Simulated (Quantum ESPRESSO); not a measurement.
**ZrO2 (Cubic zirconia): zone-centre phonons**

Which modes does ZrO2 (Cubic zirconia) have at the zone centre?

Main program and level: Quantum ESPRESSO 7.5; DFT LDA, scalar-relativistic, plane waves, PseudoDojo norm-conserving pseudopotentials.

The database entry behind the starting cell differs from later determinations by our own check (about 0.5 % short), so it need not match the best structure at ambient conditions.

### 1. The structure

Symmetry: Fm-3m, No. 225, cubic system. Conventional cell: a = 5.070 Å, b = 5.070 Å, c = 5.070 Å, α = 90.00°, β = 90.00°, γ = 90.00°. Nearest to Zr lie 8 O at 2.20 Å. O has 4 Zr at 2.20 Å nearest. Farther neighbours and most contacts between anions are not listed.

### 2. A first look

Before anything dear is run, a loose run with smearing shows whether this is a metal and how far the cell is from rest.

File probe.in:

```
&control
   calculation = 'scf'
   prefix = 'x'
   outdir = './tmp'
   pseudo_dir = './pseudo'
   tprnfor = .true.
   tstress = .true.
   verbosity = 'high'
/
&system
   ibrav = 2
   celldm(1) = 9.58091145
   nat = 3
   ntyp = 2
   ecutwfc = 92.0
   occupations = 'smearing'
   smearing = 'gaussian'
   degauss = 0.01
/
&electrons
   conv_thr = 1.0d-07
   mixing_beta = 0.7
   electron_maxstep = 100
/
ATOMIC_SPECIES
 Zr     91.2240  Zr.upf
 O      15.9990  O.upf
ATOMIC_POSITIONS crystal
 Zr     0.000000000   0.000000000   0.000000000
 O      0.750000000   0.750000000   0.750000000
 O      0.250000000   0.250000000   0.250000000
K_POINTS automatic
 6 6 6 0 0 0
```

The run is started by

```sh
$ OMP_NUM_THREADS=1 mpirun -n 4 pw.x -nk 4 -in probe.in > probe.out
```

Output:

```text
[banners, grids, parts of the stress and lines that vanish by symmetry left out]
Program PWSCF v.7.5
     bravais-lattice index     =            2
     lattice parameter (alat)  =       9.5809  a.u.
[...]
kinetic-energy cutoff     =      92.0000  Ry
     charge density cutoff     =     368.0000  Ry
     scf convergence threshold =      1.0E-07
[...]
Exchange-correlation= SLA  PW   NOGX NOGC
                           (   1   4   0   0   0   0   0)
[...]
48 Sym. Ops., with inversion, found
[...]
(     0          1          0      )
                  (     0          0          1      )
[...]
(  0.0000000  1.0000000  0.0000000 )
                  (  0.0000000  0.0000000  1.0000000 )
[...]
(     1          0         -1      )
                  (     0          0         -1      )
[...]
(     0          1         -1      )
                  (     0          1          0      )
[...]
( -1.0000000  0.0000000  0.0000000 )
                  (  0.0000000  1.0000000  0.0000000 )
[...]
number of k points=    16  Gaussian smearing, width (Ry)=  0.0100
[...]
End of self-consistent calculation
[...]
the Fermi energy is    13.5526 ev
!    total energy              =    -167.85908187 Ry
[...]
convergence has been achieved in  11 iterations
[...]
atom    1 type  1   force =     0.00000000    0.00000000    0.00000000
     atom    2 type  2   force =     0.00000000    0.00000000    0.00000000
     atom    3 type  2   force =     0.00000000    0.00000000    0.00000000
[...]
Total force =     0.000000     Total SCF correction =     0.000000
[...]
total   stress  (Ry/bohr**3)                   (kbar)     P=      -69.59
[...]
XML data file, charge density, pseudopotentials, collected wavefunctions

   JOB DONE.
```

Elapsed: 7.4 s, on 4 MPI ranks of Intel Xeon Platinum 8375C at 2.90GHz (Ice Lake), shared host.

This step gave:

| Property | Result |
| --- | --- |
| volume per atom | 10.86 Å³ |
| pressure | -6.959 GPa |
| gap on the k-mesh | 3.286 eV |

A gap of 3.3 eV opens on this mesh, so the crystal is taken as an insulator; the start stands at -7.0 GPa.

### 3. Relaxing the cell and atoms

The relaxation runs at a cutoff a fifth above that of the response, since stress converges more slowly with the basis than frequencies do. Forces and stress are brought to rest with tight thresholds.

File relax.in:

```
&control
   calculation = 'vc-relax'
   prefix = 'x'
   outdir = './tmp'
   pseudo_dir = './pseudo'
   tprnfor = .true.
   tstress = .true.
   forc_conv_thr = 2.0d-05
   etot_conv_thr = 1.0d-07
   nstep = 40
/
&system
   ibrav = 2
   celldm(1) = 9.58091145
   nat = 3
   ntyp = 2
   ecutwfc = 110
   occupations = 'fixed'
   nbnd = 14
/
&electrons
   conv_thr = 1.0d-11
   mixing_beta = 0.7
   electron_maxstep = 100
/
&ions
/
&cell
   press_conv_thr = 0.2
/
ATOMIC_SPECIES
 Zr     91.2240  Zr.upf
 O      15.9990  O.upf
ATOMIC_POSITIONS crystal
 Zr     0.000000000   0.000000000   0.000000000
 O      0.750000000   0.750000000   0.750000000
 O      0.250000000   0.250000000   0.250000000
K_POINTS automatic
 8 8 8 0 0 0
```

The run is started by

```sh
$ OMP_NUM_THREADS=1 mpirun -n 4 pw.x -nk 4 -in relax.in > relax.out
```

Output:

```text
[banners, grids, parts of the stress and lines that vanish by symmetry left out]
[banner, memory and clock lines left out]
Program PWSCF v.7.5

[...]
kinetic-energy cutoff     =     110.0000  Ry
     charge density cutoff     =     440.0000  Ry
     scf convergence threshold =      1.0E-11
[...]
energy convergence thresh.=      1.0E-07
     force convergence thresh. =      2.0E-05
     press convergence thresh. =      2.0E-01
     Exchange-correlation= SLA  PW   NOGX NOGC
                           (   1   4   0   0   0   0   0)
[...]
48 Sym. Ops., with inversion, found
[...]
number of k points=    29
[...]
End of self-consistent calculation
[...]
highest occupied, lowest unoccupied level (ev):    12.0501   15.3362
!    total energy              =    -167.85910626 Ry
[...]
convergence has been achieved in  11 iterations
[...]
atom    1 type  1   force =    -0.00000000   -0.00000000   -0.00000000
     atom    2 type  2   force =     0.00000000   -0.00000000   -0.00000000
     atom    3 type  2   force =    -0.00000000   -0.00000000    0.00000000
     Total force =     0.000000     Total SCF correction =     0.000000
[...]
total   stress  (Ry/bohr**3)                   (kbar)     P=      -69.56
[...]
number of bfgs steps    =   0
[...]
CELL_PARAMETERS (alat=  9.58091145)
[...]
ATOMIC_POSITIONS (crystal)
Zr               0.0000000000       -0.0000000000        0.0000000000
O                0.7500000000        0.7500000000        0.7500000000
O                0.2500000000        0.2500000000        0.2500000000
[...]
New effective cutoffs (rho, wfc):  448.80  112.61
[...]
End of self-consistent calculation
[...]
highest occupied, lowest unoccupied level (ev):    12.6493   16.0292
!    total energy              =    -167.86038810 Ry
[...]
convergence has been achieved in  10 iterations
[...]
atom    1 type  1   force =    -0.00000000   -0.00000000   -0.00000000
     atom    2 type  2   force =     0.00000000    0.00000000    0.00000000
     atom    3 type  2   force =     0.00000000    0.00000000    0.00000000
     Total force =     0.000000     Total SCF correction =     0.000000
[...]
total   stress  (Ry/bohr**3)                   (kbar)     P=       23.52
[...]
number of bfgs steps    =   1
[...]
CELL_PARAMETERS (alat=  9.58091145)
[...]
ATOMIC_POSITIONS (crystal)
Zr               0.0000000000       -0.0000000000        0.0000000000
[...]
New effective cutoffs (rho, wfc):  446.14  111.95
[...]
End of self-consistent calculation
[...]
highest occupied, lowest unoccupied level (ev):    12.4982   15.8549
!    total energy              =    -167.86053193 Ry
[...]
convergence has been achieved in  10 iterations
[...]
atom    1 type  1   force =     0.00000000    0.00000000   -0.00000000
     atom    2 type  2   force =     0.00000000   -0.00000000    0.00000000
     atom    3 type  2   force =    -0.00000000    0.00000000   -0.00000000
     Total force =     0.000000     Total SCF correction =     0.000000
[...]
total   stress  (Ry/bohr**3)                   (kbar)     P=       -1.02
[...]
number of bfgs steps    =   2
[...]
CELL_PARAMETERS (alat=  9.58091145)
[...]
ATOMIC_POSITIONS (crystal)
[...]
New effective cutoffs (rho, wfc):  446.25  111.97
[...]
End of self-consistent calculation
[...]
highest occupied, lowest unoccupied level (ev):    12.5045   15.8621
!    total energy              =    -167.86053221 Ry
[...]
convergence has been achieved in   8 iterations
[...]
atom    1 type  1   force =     0.00000000    0.00000000    0.00000000
     atom    2 type  2   force =    -0.00000000   -0.00000000   -0.00000000
     atom    3 type  2   force =     0.00000000    0.00000000    0.00000000
     Total force =     0.000000     Total SCF correction =     0.000000
[...]
total   stress  (Ry/bohr**3)                   (kbar)     P=       -0.01
[...]
number of bfgs steps    =   3
[...]
small trust_radius: resetting bfgs history
[...]
CELL_PARAMETERS (alat=  9.58091145)
[...]
ATOMIC_POSITIONS (crystal)
[...]
New effective cutoffs (rho, wfc):  446.26  111.97
[...]
End of self-consistent calculation
[...]
highest occupied, lowest unoccupied level (ev):    12.5046   15.8622
!    total energy              =    -167.86053221 Ry
[...]
convergence has been achieved in   2 iterations
[...]
atom    1 type  1   force =    -0.00000000   -0.00000000    0.00000000
     atom    2 type  2   force =     0.00000000    0.00000000   -0.00000000
     atom    3 type  2   force =     0.00000000    0.00000000   -0.00000000
     Total force =     0.000000     Total SCF correction =     0.000000
[...]
total   stress  (Ry/bohr**3)                   (kbar)     P=        0.01
[...]
bfgs converged in   5 scf cycles and   4 bfgs steps
[...]
End of BFGS Geometry Optimization
     Final enthalpy           =    -167.8605322054 Ry
     File ./tmp/x.bfgs deleted, as requested
[...]
CELL_PARAMETERS (alat=  9.58091145)
[...]
ATOMIC_POSITIONS (crystal)
[...]
O                0.7500000000        0.7500000000        0.7500000000
O                0.2500000000        0.2500000000        0.2500000000
[...]
Final scf calculation at the relaxed structure.
[...]
kinetic-energy cutoff     =     110.0000  Ry
     charge density cutoff     =     440.0000  Ry
     scf convergence threshold =      1.0E-13
[...]
press convergence thresh. =      2.0E-01
     Exchange-correlation= SLA  PW   NOGX NOGC
                           (   1   4   0   0   0   0   0)
[...]
48 Sym. Ops., with inversion, found
[...]
number of k points=    29
[...]
End of self-consistent calculation
[...]
highest occupied, lowest unoccupied level (ev):    12.5046   15.8622
!    total energy              =    -167.86052993 Ry
[...]
convergence has been achieved in  19 iterations
[...]
atom    1 type  1   force =     0.00000000    0.00000000    0.00000000
     atom    2 type  2   force =     0.00000000    0.00000000   -0.00000000
     atom    3 type  2   force =     0.00000000    0.00000000    0.00000000
     Total force =     0.000000     Total SCF correction =     0.000000
[...]
total   stress  (Ry/bohr**3)                   (kbar)     P=        0.00
[...]
XML data file, charge density, pseudopotentials, collected wavefunctions
```

It took 70 s on 4 MPI ranks; 4.7 min of CPU time.

Step by step:

```
step  energy less that of the first step (eV)  largest force (eV/Å)  pressure (GPa)  volume (Å³)
   1                                   0.0000                0.0000           -6.96        32.58
   2                                  -0.0174                0.0000            2.35        31.44
   3                                  -0.0194                0.0000           -0.10        31.72
   4                                  -0.0194                0.0000            0.00        31.71
   5                                  -0.0194                0.0000            0.00        31.71
   6                                  -0.0194                0.0000            0.00        31.71
```

```
conventional cell, symmetrised  before  after  change
                         a (Å)   5.070  5.024  -0.9 %
                         b (Å)   5.070  5.024  -0.9 %
                         c (Å)   5.070  5.024  -0.9 %
              volume (Å³/atom)   10.86  10.57  -2.7 %
```

Final coordinates:

```
CELL_PARAMETERS angstrom
-2.51215 0.00000 2.51215
0.00000 2.51215 2.51215
-2.51215 2.51215 0.00000
ATOMIC_POSITIONS crystal
Zr 0.00000 0.00000 0.00000
O 0.75000 0.75000 0.75000
O 0.25000 0.25000 0.25000
```

The last row of the table of steps is pw.x's closing run on a basis chosen anew for the final cell, so its energy can jump.

Read from the output:

```yaml
volume_per_atom: 10.57 Å³
pressure: 0 GPa
gap_on_the_k_mesh: 3.358 eV
```

The volume changes by -2.7 % from the cell with which this run began.

### 4. Ground state

The response is built on this ground state, so it is converged far tighter than an energy would need. With a gap, occupations are fixed, which also allows the response to an electric field.

File scf.in:

```
&control
   calculation = 'scf'
   prefix = 'x'
   outdir = './tmp'
   pseudo_dir = './pseudo'
   tprnfor = .true.
   tstress = .true.
/
&system
   ibrav = 2
   celldm(1) = 9.49456891
   nat = 3
   ntyp = 2
   ecutwfc = 92.0
   occupations = 'fixed'
   nbnd = 14
/
&electrons
   conv_thr = 1.0d-12
   mixing_beta = 0.7
   electron_maxstep = 100
/
ATOMIC_SPECIES
 Zr     91.2240  Zr.upf
 O      15.9990  O.upf
ATOMIC_POSITIONS crystal
 Zr     0.000000000   0.000000000   0.000000000
 O      0.750000000   0.750000000   0.750000000
 O      0.250000000   0.250000000   0.250000000
K_POINTS automatic
 8 8 8 0 0 0
```

The run is started by

```sh
$ OMP_NUM_THREADS=1 mpirun -n 4 pw.x -nk 4 -in scf.in > scf.out
```

Output:

```text
[banners, grids, parts of the stress and lines that vanish by symmetry left out]
[banner, memory and clock lines left out]
Program PWSCF v.7.5

[...]
kinetic-energy cutoff     =      92.0000  Ry
     charge density cutoff     =     368.0000  Ry
     scf convergence threshold =      1.0E-12
[...]
Exchange-correlation= SLA  PW   NOGX NOGC
                           (   1   4   0   0   0   0   0)
[...]
48 Sym. Ops., with inversion, found
[...]
number of k points=    29
[...]
End of self-consistent calculation
[...]
highest occupied, lowest unoccupied level (ev):    12.5046   15.8623
!    total energy              =    -167.86050704 Ry
[...]
convergence has been achieved in  14 iterations
[...]
atom    1 type  1   force =     0.00000000    0.00000000    0.00000000
     atom    2 type  2   force =     0.00000000    0.00000000    0.00000000
     atom    3 type  2   force =     0.00000000    0.00000000    0.00000000
     Total force =     0.000000     Total SCF correction =     0.000000
[...]
total   stress  (Ry/bohr**3)                   (kbar)     P=        0.03
[...]
XML data file, charge density, pseudopotentials, collected wavefunctions
```

Elapsed: 18 s, on 4 MPI ranks; 69 s of CPU time.

Read from the output:

| Item | Value |
| --- | --- |
| pressure | 0.003000 GPa |

The cell stands at 0.0030 GPa, close enough for phonons.

(Continued in part 2 of 4.)

[Host names and launcher messages were left out of these logs when they were recorded.]

[Logs are printed without paths, hosts, clocks, repeated set-up lines and the standing remarks that a program may print on its own settings, such as how far it seeks lower states.]

[Hosts, paths, dates, database ids (printed as entryN), source tags and the programs' standing remarks are cut or masked in the printed files.]
